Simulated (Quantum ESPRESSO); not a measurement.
# RbCl (Fm-3m): thermal conductivity from displaced supercells, part 2 of 7

How well does the lattice of RbCl conduct heat, and how do the transport settings change the answer?

Measurements to reproduce:
- thermal conductivity 2.8 W/m/K near room temperature (given in “Combining the AFLOW GIBBS and Elastic Libraries to efficiently and robustly screen thermo-mechanical properties of solids”, 2017, arXiv:1611.05714)

Quantum ESPRESSO 7.5; DFT LDA, scalar-relativistic, plane waves, GBRV ultrasoft pseudopotentials.

So far. Step 2 (Probe on a coarse mesh): The start is under -1.4 GPa at this level and looks like an insulator or semiconductor on this mesh.

The database entry behind the starting cell differs from later determinations by our own check (about 0.5 % short), so it need not match the best structure at ambient conditions.

## Step 3: Relaxation

The vibrations must be taken about the equilibrium of this functional, not about the starting cell, so the structure is relaxed.

relax.in

```
 &control
    calculation='vc-relax',
    prefix='x',
    outdir='./tmp',
    pseudo_dir='./pseudo',
    tprnfor=.true.,
    tstress=.true.,
    forc_conv_thr=2.0d-05,
    etot_conv_thr=1.0d-07,
    nstep=40,
 /
 &system
    ibrav=0,
    nat=2,
    ntyp=2,
    ecutwfc=40.0,
    ecutrho=240.0,
    occupations='fixed',
    nbnd=10,
 /
 &electrons
    conv_thr=1.0d-11,
    mixing_beta=0.7,
    electron_maxstep=100,
 /
 &ions
 /
 &cell
    press_conv_thr=0.1,
 /
ATOMIC_SPECIES
 Rb     85.4678  Rb.upf
 Cl     35.4500  Cl.upf
CELL_PARAMETERS angstrom
     0.000000000    3.274000000    3.274000000
     3.274000000    0.000000000    3.274000000
     3.274000000    3.274000000    0.000000000
ATOMIC_POSITIONS crystal
 Rb     0.000000000   0.000000000   0.000000000
 Cl     0.500000000   0.500000000   0.500000000
K_POINTS automatic
 6 6 6 0 0 0
```

Launch:

```console
OMP_NUM_THREADS=1 mpirun -n 8 pw.x -nk 8 -in relax.in > relax.out
```

Output:

```text
[banner, memory and clock lines left out]
Program PWSCF v.7.5

     Message from routine setup:
     using ibrav=0 with symmetry is DISCOURAGED, use correct ibrav instead

     G-vector sticks info

     bravais-lattice index     =            0
     lattice parameter (alat)  =       8.7497  a.u.
     unit-cell volume          =     473.6555 (a.u.)^3
     number of atoms/cell      =            2
     number of atomic types    =            2
     number of electrons       =        16.00
     number of Kohn-Sham states=           10
     kinetic-energy cutoff     =      40.0000  Ry
     charge density cutoff     =     240.0000  Ry
     scf convergence threshold =      1.0E-11
     mixing beta               =       0.7000
     number of iterations used =            8  plain     mixing
     energy convergence thresh.=      1.0E-07
     force convergence thresh. =      2.0E-05
     press convergence thresh. =      1.0E-01
     Exchange-correlation=  SLA  PZ   NOGX NOGC
                           (   1   1   0   0   0   0   0)
     nstep                     =           40

     celldm(1)=   8.749687  celldm(2)=   0.000000  celldm(3)=   0.000000
     celldm(4)=   0.000000  celldm(5)=   0.000000  celldm(6)=   0.000000

     crystal axes: (cart. coord. in units of alat)
               a(1) = (   0.000000   0.707107   0.707107 )
               a(2) = (   0.707107   0.000000   0.707107 )
               a(3) = (   0.707107   0.707107   0.000000 )

     reciprocal axes: (cart. coord. in units 2 pi/alat)
               b(1) = ( -0.707107  0.707107  0.707107 )
               b(2) = (  0.707107 -0.707107  0.707107 )
               b(3) = (  0.707107  0.707107 -0.707107 )

     PseudoPot. # 1 for Rb read from file:
     ./pseudo/Rb.upf
     Pseudo is Ultrasoft + core correction, Zval =  9.0
     Using radial grid of  881 points,  6 beta functions with:
                l(1) =   0
                l(2) =   0
                l(3) =   1
                l(4) =   1
                l(5) =   2
                l(6) =   2
     Q(r) pseudized with  8 coefficients,  rinner =    1.900   1.900   1.900
                                                       1.900   1.900

     PseudoPot. # 2 for Cl read from file:
     ./pseudo/Cl.upf
     Pseudo is Ultrasoft + core correction, Zval =  7.0
     Using radial grid of  909 points,  6 beta functions with:
                l(1) =   0
                l(2) =   0
                l(3) =   1
                l(4) =   1
                l(5) =   2
                l(6) =   2
     Q(r) pseudized with  8 coefficients,  rinner =    1.300   1.300   1.300
                                                       1.300   1.300

     atomic species   valence    mass     pseudopotential
     Rb                9.00    85.46780     Rb( 1.00)
     Cl                7.00    35.45000     Cl( 1.00)

     48 Sym. Ops., with inversion, found

   Cartesian axes

     site n.     atom                  positions (alat units)
         1        Rb     tau(   1) = (   0.0000000   0.0000000   0.0000000  )
         2        Cl     tau(   2) = (   0.7071068   0.7071068   0.7071068  )

     number of k points=    16
                       cart. coord. in units 2pi/alat
        k(    1) = (   0.0000000   0.0000000   0.0000000), wk =   0.0092593
        k(    2) = (   0.1178511   0.1178511  -0.1178511), wk =   0.0740741
        k(    3) = (   0.2357023   0.2357023  -0.2357023), wk =   0.0740741
        k(    4) = (  -0.3535534  -0.3535534   0.3535534), wk =   0.0370370
        k(    5) = (   0.2357023   0.0000000  -0.0000000), wk =   0.0555556
        k(    6) = (   0.3535534   0.1178511  -0.1178511), wk =   0.2222222
        k(    7) = (  -0.2357023  -0.4714045   0.4714045), wk =   0.2222222
        k(    8) = (  -0.1178511  -0.3535534   0.3535534), wk =   0.2222222
        k(    9) = (   0.0000000  -0.2357023   0.2357023), wk =   0.1111111
        k(   10) = (   0.4714045   0.0000000  -0.0000000), wk =   0.0555556
        k(   11) = (  -0.1178511  -0.5892557   0.5892557), wk =   0.2222222
        k(   12) = (  -0.0000000  -0.4714045   0.4714045), wk =   0.1111111
        k(   13) = (  -0.7071068   0.0000000   0.0000000), wk =   0.0277778
        k(   14) = (  -0.2357023  -0.4714045   0.7071068), wk =   0.2222222
        k(   15) = (  -0.1178511  -0.3535534   0.5892557), wk =   0.2222222
        k(   16) = (  -0.7071068   0.2357023   0.0000000), wk =   0.1111111

     Dense  grid:    29627 G-vectors     FFT dimensions: (  45,  45,  45)

     Smooth grid:    16361 G-vectors     FFT dimensions: (  36,  36,  36)

     Initial potential from superposition of free atoms

     starting charge      15.4956, renormalised to      16.0000

     negative rho (up, down):  8.206E-02 0.000E+00
     Starting wfcs are   14 randomized atomic wfcs

     per-process dynamical memory:    37.1 Mb

     Self-consistent Calculation

     iteration #  1     ecut=    40.00 Ry     beta= 0.70
     Davidson diagonalization with overlap
     ethr =  1.00E-02,  avg # of iterations =  2.8

     Threshold (ethr) on eigenvalues was too large:
     Diagonalizing with lowered threshold

     Davidson diagonalization with overlap
     ethr =  4.50E-04,  avg # of iterations =  1.2

     negative rho (up, down):  7.863E-02 0.000E+00

     total energy              =     -86.81499809 Ry
     estimated scf accuracy    <       0.07420399 Ry

     iteration #  2     ecut=    40.00 Ry     beta= 0.70
     Davidson diagonalization with overlap
     ethr =  4.64E-04,  avg # of iterations =  2.3

     negative rho (up, down):  7.919E-02 0.000E+00

     total energy              =     -86.83481687 Ry
     estimated scf accuracy    <       0.01589166 Ry

     iteration #  3     ecut=    40.00 Ry     beta= 0.70
     Davidson diagonalization with overlap
     ethr =  9.93E-05,  avg # of iterations =  2.0

     negative rho (up, down):  7.928E-02 0.000E+00

     total energy              =     -86.83830428 Ry
     estimated scf accuracy    <       0.00053729 Ry

     iteration #  4     ecut=    40.00 Ry     beta= 0.70
     Davidson diagonalization with overlap
     ethr =  3.36E-06,  avg # of iterations =  4.2

     negative rho (up, down):  7.915E-02 0.000E+00

     total energy              =     -86.83840236 Ry
     estimated scf accuracy    <       0.00001825 Ry

     iteration #  5     ecut=    40.00 Ry     beta= 0.70
     Davidson diagonalization with overlap
     ethr =  1.14E-07,  avg # of iterations =  2.3

     negative rho (up, down):  7.911E-02 0.000E+00

     total energy              =     -86.83840453 Ry
     estimated scf accuracy    <       0.00000065 Ry

[...]
l(1) =   0
                l(2) =   0
                l(3) =   1
                l(4) =   1
                l(5) =   2
                l(6) =   2
     Q(r) pseudized with  8 coefficients,  rinner =    1.900   1.900   1.900
[...]
PseudoPot. # 2 for Cl read from file:
     ./pseudo/Cl.upf
     Pseudo is Ultrasoft + core correction, Zval =  7.0
     Using radial grid of  909 points,  6 beta functions with:
                l(1) =   0
                l(2) =   0
                l(3) =   1
                l(4) =   1
                l(5) =   2
                l(6) =   2
     Q(r) pseudized with  8 coefficients,  rinner =    1.300   1.300   1.300
[...]
atomic species   valence    mass     pseudopotential
     Rb                9.00    85.46780     Rb( 1.00)
     Cl                7.00    35.45000     Cl( 1.00)

     48 Sym. Ops., with inversion, found

   Cartesian axes

     site n.     atom                  positions (alat units)
         1        Rb     tau(   1) = (  -0.0000000   0.0000000   0.0000000  )
         2        Cl     tau(   2) = (   0.6883461   0.6883461   0.6883461  )

     number of k points=    16
                       cart. coord. in units 2pi/alat
[...]
k(    9) = (   0.0000000  -0.2421263   0.2421263), wk =   0.1111111
        k(   10) = (   0.4842525  -0.0000000   0.0000000), wk =   0.0555556
        k(   11) = (  -0.1210631  -0.6053157   0.6053157), wk =   0.2222222
        k(   12) = (   0.0000000  -0.4842525   0.4842525), wk =   0.1111111
        k(   13) = (  -0.7263788   0.0000000   0.0000000), wk =   0.0277778
        k(   14) = (  -0.2421263  -0.4842525   0.7263788), wk =   0.2222222
        k(   15) = (  -0.1210631  -0.3631894   0.6053157), wk =   0.2222222
        k(   16) = (  -0.7263788   0.2421263   0.0000000), wk =   0.1111111

     Dense  grid:    27317 G-vectors     FFT dimensions: (  45,  45,  45)

     Smooth grid:    15065 G-vectors     FFT dimensions: (  36,  36,  36)

     Initial potential from superposition of free atoms

     starting charge      15.4956, renormalised to      16.0000

[...]
Starting wfcs are   14 randomized atomic wfcs

     per-process dynamical memory:    35.8 Mb

     Self-consistent Calculation

[...]
total energy              =     -86.84024314 Ry
[...]
iteration #  4     ecut=    40.00 Ry     beta= 0.70
     Davidson diagonalization with overlap
     ethr =  2.90E-06,  avg # of iterations =  2.0

[...]
total energy              =     -86.84032278 Ry
     estimated scf accuracy    <       0.00001672 Ry

     iteration #  5     ecut=    40.00 Ry     beta= 0.70
     Davidson diagonalization with overlap
     ethr =  1.04E-07,  avg # of iterations =  1.8

[...]
total energy              =     -86.84032392 Ry
     estimated scf accuracy    <       0.00000053 Ry

     iteration #  6     ecut=    40.00 Ry     beta= 0.70
     Davidson diagonalization with overlap
     ethr =  3.31E-09,  avg # of iterations =  3.4

     negative rho (up, down):  7.794E-02 0.000E+00

     total energy              =     -86.84032417 Ry
     estimated scf accuracy    <       0.00000005 Ry

     iteration #  7     ecut=    40.00 Ry     beta= 0.70
     Davidson diagonalization with overlap
     ethr =  3.01E-10,  avg # of iterations =  2.9

     negative rho (up, down):  7.793E-02 0.000E+00

     total energy              =     -86.84032418 Ry
     estimated scf accuracy    <          5.0E-10 Ry

     iteration #  8     ecut=    40.00 Ry     beta= 0.70
     Davidson diagonalization with overlap
     ethr =  3.10E-12,  avg # of iterations =  3.9

     negative rho (up, down):  7.793E-02 0.000E+00

     total energy              =     -86.84032418 Ry
     estimated scf accuracy    <          1.2E-11 Ry

     iteration #  9     ecut=    40.00 Ry     beta= 0.70
     Davidson diagonalization with overlap
     ethr =  1.00E-13,  avg # of iterations =  3.0

     negative rho (up, down):  7.793E-02 0.000E+00

     total energy              =     -86.84032418 Ry
     estimated scf accuracy    <          6.0E-12 Ry

     iteration # 10     ecut=    40.00 Ry     beta= 0.70
     Davidson diagonalization with overlap
     ethr =  1.00E-13,  avg # of iterations =  2.0

     negative rho (up, down):  7.793E-02 0.000E+00

     total energy              =     -86.84032418 Ry
     estimated scf accuracy    <          3.4E-13 Ry

     iteration # 11     ecut=    40.00 Ry     beta= 0.70
     Davidson diagonalization with overlap
     ethr =  1.00E-13,  avg # of iterations =  1.0

     negative rho (up, down):  7.793E-02 0.000E+00

     End of self-consistent calculation

          k = 0.0000 0.0000 0.0000 (  1893 PWs)   bands (ev):

[...]
k = 0.1211 0.1211-0.1211 (  1877 PWs)   bands (ev):

[...]
k = 0.2421 0.2421-0.2421 (  1886 PWs)   bands (ev):

[...]
k =-0.3632-0.3632 0.3632 (  1892 PWs)   bands (ev):

[...]
k = 0.2421-0.0000 0.0000 (  1876 PWs)   bands (ev):

[...]
k = 0.3632 0.1211-0.1211 (  1882 PWs)   bands (ev):

[...]
k =-0.2421-0.4843 0.4843 (  1857 PWs)   bands (ev):

[...]
k =-0.1211-0.3632 0.3632 (  1866 PWs)   bands (ev):

[...]
k = 0.0000-0.2421 0.2421 (  1883 PWs)   bands (ev):

   -22.1553 -10.5920  -6.3020  -6.2116  -6.1753   0.7950   1.1565   1.3756
     7.8615   8.8031

          k = 0.4843-0.0000 0.0000 (  1864 PWs)   bands (ev):

   -22.1447 -10.5377  -6.3827  -6.3349  -6.3349   0.8724   1.3886   1.3886
     7.5673   8.5224

          k =-0.1211-0.6053 0.6053 (  1862 PWs)   bands (ev):

   -22.1381 -10.5255  -6.5182  -6.3397  -6.3290   1.0308   1.2182   1.2934
     7.7155   9.5838

          k = 0.0000-0.4843 0.4843 (  1866 PWs)   bands (ev):

   -22.1378 -10.5628  -6.5019  -6.2906  -6.2580   0.7998   1.1234   1.2138
     8.6101   9.6677

          k =-0.7264 0.0000 0.0000 (  1868 PWs)   bands (ev):

   -22.1363 -10.4824  -6.6166  -6.3737  -6.3737   1.1621   1.3842   1.3842
     7.2269   9.6154

          k =-0.2421-0.4843 0.7264 (  1865 PWs)   bands (ev):

   -22.1422 -10.5709  -6.3909  -6.3492  -6.2202   0.7709   1.1144   1.3094
     8.3117   9.0259

          k =-0.1211-0.3632 0.6053 (  1866 PWs)   bands (ev):

   -22.1378 -10.5628  -6.4338  -6.4207  -6.1960   0.7968   1.1577   1.1820
     8.9765   9.0650

          k =-0.7264 0.2421 0.0000 (  1864 PWs)   bands (ev):

   -22.1359 -10.5204  -6.5568  -6.4353  -6.2387   1.0214   1.1897   1.2961
     8.0318   9.9357

     highest occupied, lowest unoccupied level (ev):     1.4762    6.3292

!    total energy              =     -86.84032418 Ry
     estimated scf accuracy    <          3.7E-14 Ry

     The total energy is the sum of the following terms:
     one-electron contribution =     -18.03989813 Ry
     hartree contribution      =      14.61245617 Ry
     xc contribution           =     -22.53282511 Ry
     ewald contribution        =     -60.88005711 Ry

     convergence has been achieved in  11 iterations

     negative rho (up, down):  7.793E-02 0.000E+00

     Forces acting on atoms (cartesian axes, Ry/au):

     atom    1 type  1   force =    -0.00000000   -0.00000000    0.00000000
     atom    2 type  2   force =     0.00000000    0.00000000   -0.00000000

     Total force =     0.000000     Total SCF correction =     0.000000

     Computing stress (Cartesian axis) and pressure

     negative rho (up, down):  7.793E-02 0.000E+00
          total   stress  (Ry/bohr**3)                   (kbar)     P=        0.01
   0.00000004   0.00000000   0.00000000            0.01        0.00        0.00
   0.00000000   0.00000004   0.00000000            0.00        0.01        0.00
   0.00000000   0.00000000   0.00000004            0.00        0.00        0.01

     XML data file, charge density, pseudopotentials, collected wavefunctions
```

It took 10 s on 8 MPI ranks of Arm Neoverse V2, shared host.

Relaxation path:

```
step  energy less that of the first step (eV)  largest force (eV/Å)  volume (Å³)
   1                                   0.0000                0.0000        70.19
   2                                  -0.0044                0.0000        69.68
   3                                  -0.0104                0.0000        68.91
   4                                  -0.0176                0.0000        67.78
   5                                  -0.0245                0.0000        66.10
   6                                  -0.0262                0.0000        64.61
   7                                  -0.0262                0.0000        64.75
   8                                  -0.0262                0.0000        64.75
   9                                  -0.0261                0.0000        64.75
```

```
conventional cell, symmetrised  before  after  change
                         a (Å)   6.548  6.374  -2.7 %
                         b (Å)   6.548  6.374  -2.7 %
                         c (Å)   6.548  6.374  -2.7 %
              volume (Å³/atom)   35.09  32.37  -7.8 %
```

Final coordinates:

```
CELL_PARAMETERS angstrom
0.00000 3.18714 3.18714
3.18714 0.00000 3.18714
3.18714 3.18714 0.00000
ATOMIC_POSITIONS crystal
Rb 0.00000 0.00000 0.00000
Cl 0.50000 0.50000 0.50000
```

This step gave:

| Property | Result |
| --- | --- |
| volume per atom | 32.37 Å³ |
| pressure | 0.001 GPa |
| gap on the k-mesh | 4.853 eV |

After the last step pw.x solved the final cell once more on a basis chosen for it, which moves the energy without moving the atoms.

(Continued in part 3 of 7.)

[Logs are printed without paths, hosts, clocks, repeated set-up lines and the standing remarks that a program may print on its own settings, such as how far it seeks lower states.]

[Hosts, paths, dates, database ids (printed as entryN), source tags and the programs' standing remarks are cut or masked in the printed files.]

[A step with changed settings may run another functional than the one named; its input shows which.]

[Of the runs on displaced cells, only some may be shown.]
